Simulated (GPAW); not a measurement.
# Optical response of SrPb2N2, part 2 of 2

Wanted: where SrPb2N2 starts to absorb, how strongly, and its refractive index.

GPAW 26.7.0; DFT, PBE, plane-wave PAW (GPAW data sets), scalar-relativistic, RPA, optical limit.

So far. Step 2 (Ground state): There is a gap, 0.31 eV on this mesh (points off the mesh can give less), so no carriers' term is needed.

### Step 4. Dielectric function, RPA

Transitions between filled and empty bands, summed over the zone, give the optical response, so mesh, band count and broadening shape it.

The induced potential is part of this response.

This step: DFT, PBE, plane-wave PAW (GPAW data sets), scalar-relativistic, RPA, optical limit (GPAW 26.7.0).

df.py reads:

```python
from gpaw.response.df import DielectricFunction

df = DielectricFunction('full.gpw', frequencies={'type': 'nonlinear', 'domega0': 0.03, 'omega2': 8},
                        ecut=80,
                        eta=0.15,
                        nbands=59,
                        txt='df.txt')
for direction in ['x', 'z']:
    df.get_dielectric_function(xc='RPA', direction=direction, filename=f'df_{direction}.csv')
```

Run with:

```
OMP_NUM_THREADS=1 python df.py
```

Numbers of over 12 decimals in the logs are rounded to 6 here.

What it wrote:

```text
Using integrator: PointIntegrator
NonLinearFrequencyDescriptor(from 0.000 to 58.017 eV, 484 points)
Nonperiodic BCs:  [False False False]
Using integrator: PointIntegrator
NonLinearFrequencyDescriptor(from 0.000 to 58.017 eV, 484 points)
Nonperiodic BCs:  [False False False]

Calculating chi0 body with:
    Ground state adapter containing:
    Number of spins: 1
    Number of kpoints: 864
    Number of irreducible kpoints: 100
    Number of completely occupied states: 24
    Number of partially occupied states: 24

    Linear response parametrization:
    q_c: [0.0, 0.0, 0.0]
    Number of frequency points: 484
    Planewave cutoff: 80.0
    Number of bands: 59
    Number of planewaves: 187
    Broadening (eta): 0.15

Integrating chi0 body.

Symmetries of q_c:
    Direct symmetries (Uq -> q): 12
    Indirect symmetries (TUq -> q): 0
In total 12 allowed symmetries.

100 groups of equivalent kpoints. 88.425926% reduction.

Integral kind: spectral function

Calculating chi0 optical extensions with:
    Ground state adapter containing:
    Number of spins: 1
    Number of kpoints: 864
    Number of irreducible kpoints: 100
    Number of completely occupied states: 24
    Number of partially occupied states: 24

    Linear response parametrization:
    Number of frequency points: 484
    Planewave cutoff: 80.0
    Number of bands: 59
    Number of planewaves: 187
    Broadening (eta): 0.15
Integrating chi0 head and wings.

Symmetries of q_c:
    Direct symmetries (Uq -> q): 12
    Indirect symmetries (TUq -> q): 0
In total 12 allowed symmetries.

100 groups of equivalent kpoints. 88.425926% reduction.

Integral kind: spectral function wings
```

It took 56 s on 1 thread of Intel Xeon Platinum 8488C (Sapphire Rapids), shared host; peak memory 1.1 GiB.

This step gave:

```
electronic dielectric constant ε∞, mean over x, y and z (by symmetry where fewer were run) : 10.74
```

Some rows of df_x.csv (energy; Re and Im without local fields; Re and Im with them):

```text
0.000000, 11.205166, -0.000000, 10.051075, -0.000000
0.460735, 11.448446, 0.173431, 10.264631, 0.152900
0.943989, 12.446504, 0.693624, 11.149919, 0.631981
1.451455, 13.170348, 1.694206, 11.645988, 1.527600
1.984998, 14.116342, 5.121109, 12.287894, 4.408911
2.546682, 15.171945, 8.183813, 13.150786, 6.568243
3.138794, 10.078396, 11.175339, 9.345285, 9.119640
3.763875, 5.031254, 14.874149, 5.874840, 12.914363
4.424758, 0.738864, 13.271145, 1.917112, 12.017679
5.124608, -3.311162, 8.540601, -2.413578, 8.768806
5.866977, -1.188693, 7.570898, -0.445029, 6.966865
6.655862, -2.730059, 4.414031, -2.335592, 4.528124
7.495775, -2.310203, 2.675116, -2.208372, 2.940154
8.391833, -1.186759, 1.952929, -1.282710, 2.096828
9.349861, -0.714301, 2.110311, -0.737772, 2.010753
10.376517, -0.846523, 1.500317, -0.821912, 1.466988
11.479449, -0.345097, 1.069897, -0.348627, 0.997445
12.667487, -0.015601, 0.901740, -0.002322, 0.751142
13.950874, 0.161046, 0.732206, 0.207403, 0.710593
```

The Im ε has structure finer than the step of the table below, so its rows give means over 0.5 eV, whole bins alone (the curve runs from 0 to 15.0 eV). Peaks (eV: height): E ∥ x 3.64: 13.1; E ∥ z 0.30: 4.76, 1.01: 2.69, 3.02: 6.81, 4.75: 9.31, 8.70: 3.89.

Sum at mesh points, not converged in k; values under the direct gap are tails of Lorentzian lines. Im ε against photon energy; means over each step:

| photon energy (eV) | E ∥ x | E ∥ z |
| --- | --- | --- |
| 0.5 | 0.180 | 2.52 |
| 1.0 | 0.919 | 2.15 |
| 1.5 | 1.83 | 1.70 |
| 2.0 | 4.32 | 3.73 |
| 2.5 | 6.47 | 4.75 |
| 3.0 | 9.51 | 6.05 |
| 3.5 | 11.9 | 5.02 |
| 4.0 | 12.5 | 5.58 |
| 4.5 | 11.8 | 8.14 |
| 5.0 | 9.53 | 8.03 |
| 5.5 | 6.35 | 5.46 |
| 6.0 | 6.89 | 4.11 |
| 6.5 | 5.27 | 4.04 |
| 7.0 | 4.25 | 3.60 |
| 7.5 | 3.05 | 2.96 |
| 8.0 | 2.44 | 2.97 |
| 8.5 | 2.06 | 3.57 |
| 9.0 | 1.96 | 3.33 |
| 9.5 | 1.96 | 3.23 |
| 10.0 | 1.75 | 2.65 |
| 10.5 | 1.36 | 1.85 |
| 11.0 | 1.05 | 1.54 |
| 11.5 | 0.978 | 1.28 |
| 12.0 | 0.892 | 1.02 |
| 12.5 | 0.796 | 0.826 |
| 13.0 | 0.773 | 0.629 |
| 13.5 | 0.725 | 0.627 |
| 14.0 | 0.699 | 0.678 |
| 14.5 | 0.664 | 0.644 |

The reflectivity at normal incidence has structure finer than the step of the table below, so its rows give means over 0.5 eV, whole bins alone (the curve runs from 0 to 15.0 eV). Peaks (eV: height): E ∥ x 5.12: 46.8, 7.38: 47.3, 10.66: 35.4; E ∥ z 2.98: 29.7, 5.03: 37.8, 6.44: 28.0, 7.21: 26.3, 10.03: 35.8.

Sum at mesh points, not converged in k. Reflectivity at normal incidence against photon energy; means over each step:

| photon energy (eV) | E ∥ x (%) | E ∥ z (%) |
| --- | --- | --- |
| 0.5 | 27.6 | 24.2 |
| 1.0 | 29.2 | 24.0 |
| 1.5 | 30.6 | 24.0 |
| 2.0 | 32.9 | 26.8 |
| 2.5 | 35.0 | 26.9 |
| 3.0 | 36.6 | 28.1 |
| 3.5 | 39.6 | 24.7 |
| 4.0 | 41.3 | 26.3 |
| 4.5 | 43.2 | 32.6 |
| 5.0 | 45.8 | 36.9 |
| 5.5 | 39.7 | 33.3 |
| 6.0 | 40.3 | 25.7 |
| 6.5 | 45.0 | 26.7 |
| 7.0 | 42.8 | 23.6 |
| 7.5 | 45.6 | 22.0 |
| 8.0 | 39.8 | 18.6 |
| 8.5 | 36.7 | 22.1 |
| 9.0 | 30.4 | 26.2 |
| 9.5 | 30.5 | 26.7 |
| 10.0 | 32.6 | 34.4 |
| 10.5 | 34.8 | 32.6 |
| 11.0 | 30.7 | 30.5 |
| 11.5 | 26.4 | 29.4 |
| 12.0 | 22.0 | 27.5 |
| 12.5 | 19.9 | 25.8 |
| 13.0 | 15.1 | 19.2 |
| 13.5 | 13.8 | 11.9 |
| 14.0 | 11.6 | 9.66 |
| 14.5 | 10.1 | 10.1 |

Sum at mesh points, not converged in k; values under the direct gap are tails of Lorentzian lines. The Im ε, E ∥ x by photon energy; read off at these points:

| photon energy (eV) | without local fields | with local fields |
| --- | --- | --- |
| 0.00 | 0 | 0 |
| 0.50 | 0.193 | 0.170 |
| 1.00 | 0.877 | 0.805 |
| 1.50 | 1.85 | 1.66 |
| 2.00 | 5.17 | 4.44 |
| 2.50 | 7.54 | 6.08 |
| 2.94 | 12.4 | 9.94 |
| 3.00 | 12.2 | 9.87 |
| 3.50 | 15.4 | 12.5 |
| 3.64 | 15.4 | 13.1 |
| 4.00 | 14.3 | 12.6 |
| 4.50 | 13.2 | 12.0 |
| 5.00 | 9.79 | 9.75 |
| 5.50 | 6.35 | 6.09 |
| 6.00 | 7.59 | 7.22 |
| 6.50 | 4.95 | 5.17 |
| 7.00 | 4.21 | 4.33 |
| 7.50 | 2.67 | 2.93 |
| 8.00 | 2.30 | 2.44 |
| 8.50 | 1.93 | 2.02 |
| 9.00 | 2.09 | 1.95 |
| 9.50 | 2.09 | 1.95 |
| 10.00 | 1.84 | 1.77 |
| 10.50 | 1.40 | 1.37 |
| 11.00 | 1.11 | 1.03 |
| 11.50 | 1.06 | 0.989 |
| 12.00 | 0.984 | 0.887 |
| 12.50 | 0.908 | 0.775 |
| 13.00 | 0.877 | 0.765 |
| 13.50 | 0.783 | 0.706 |
| 14.00 | 0.719 | 0.707 |
| 14.50 | 0.726 | 0.668 |

The loss function −Im 1/ε at q → 0 has structure finer than the step of the table below, so its rows give means over 0.5 eV, whole bins alone (the curve runs from 0 to 15.0 eV). Peaks (eV: height): E ∥ x 13.51: 1.38; E ∥ z 13.00: 1.66.

Sum at mesh points, not converged in k; values under the direct gap are tails of Lorentzian lines. Loss function −Im 1/ε at q → 0 against energy loss; means over each step:

```csv
energy loss (eV),E ∥ x,E ∥ z
0.5,0.00167,0.0341
1.0,0.00718,0.0312
1.5,0.0126,0.0238
2.0,0.0251,0.0426
2.5,0.0313,0.0583
3.0,0.0489,0.0807
3.5,0.0534,0.0930
4.0,0.0715,0.0890
4.5,0.0832,0.0849
5.0,0.102,0.125
5.5,0.151,0.185
6.0,0.140,0.239
6.5,0.157,0.249
7.0,0.189,0.273
7.5,0.220,0.334
8.0,0.300,0.312
8.5,0.372,0.267
9.0,0.448,0.302
9.5,0.447,0.307
10.0,0.470,0.327
10.5,0.550,0.449
11.0,0.771,0.551
11.5,0.920,0.666
12.0,1.08,0.864
12.5,1.24,1.11
13.0,1.28,1.56
13.5,1.33,1.45
14.0,1.31,1.25
14.5,1.30,1.33
```

From ε follow the optical constants at some laser and lamp lines:

| wavelength (nm) | n x | k x | R (%) x | 1/α x | n z | k z | R (%) z | 1/α z |
| --- | --- | --- | --- | --- | --- | --- | --- | --- |
| 1064 | 3.38 | 0.229 | 29.7 | 370 nm | 2.75 | 0.412 | 22.7 | 205 nm |
| 633 | 3.57 | 0.610 | 32.8 | 83 nm | 2.98 | 0.627 | 26.6 | 80 nm |
| 450 | 3.69 | 1.237 | 37.3 | 29 nm | 2.88 | 0.886 | 27.3 | 40 nm |
| 405 | 3.37 | 1.420 | 36.1 | 23 nm | 2.67 | 1.249 | 29.0 | 26 nm |
| 365 | 3.56 | 1.553 | 38.6 | 19 nm | 2.50 | 0.976 | 24.2 | 30 nm |
| 308 | 2.92 | 2.146 | 41.5 | 11 nm | 2.58 | 1.090 | 26.3 | 22 nm |
| 248 | 2.03 | 2.407 | 45.8 | 8.2 nm | 2.09 | 1.974 | 37.8 | 10.0 nm |

Below the direct gap, k and the depth come from the tails of the Lorentzian lines, not from transitions.

### Step 5. Summary of results

```
electronic dielectric constant ε∞, mean over x, y and z (by symmetry where fewer were run) (RPA) : 10.7
```

In words: At this level (PBE, RPA) SrPb2N2 has a mean ε∞ = 10.7 and n = 3.28 at 1550 nm (E ∥ x). On the mesh the gap is 0.31 eV and the least direct gap 0.31 eV. Local fields change the static value along x from 11.21 to 10.05 (-10 %). The static values by axis are 10.05 (x), 12.12 (z). Excitons and phonon-assisted transitions are missing; PBE gaps are as a rule too small, which pulls the onset down and ε∞ up, while the missing spin-orbit coupling works the other way with such heavy atoms. Spin-orbit coupling is left out although heavy atoms are present. The sum runs over mesh points 0.17 Å⁻¹ apart with no interpolation, so peaks are partly noise of the mesh; over so small a direct gap single mesh points weigh heavily, so ε∞, n and their changes from run to run can be far off.

[Machine, clock and banner lines and Python warnings are left out of the logs.]

[Logs are printed without paths, hosts, clocks, repeated set-up lines and the standing remarks that a program may print on its own settings, such as how far it seeks lower states.]

[Hosts, paths, dates, database ids (printed as entryN), source tags and the programs' standing remarks are cut or masked in the printed files.]
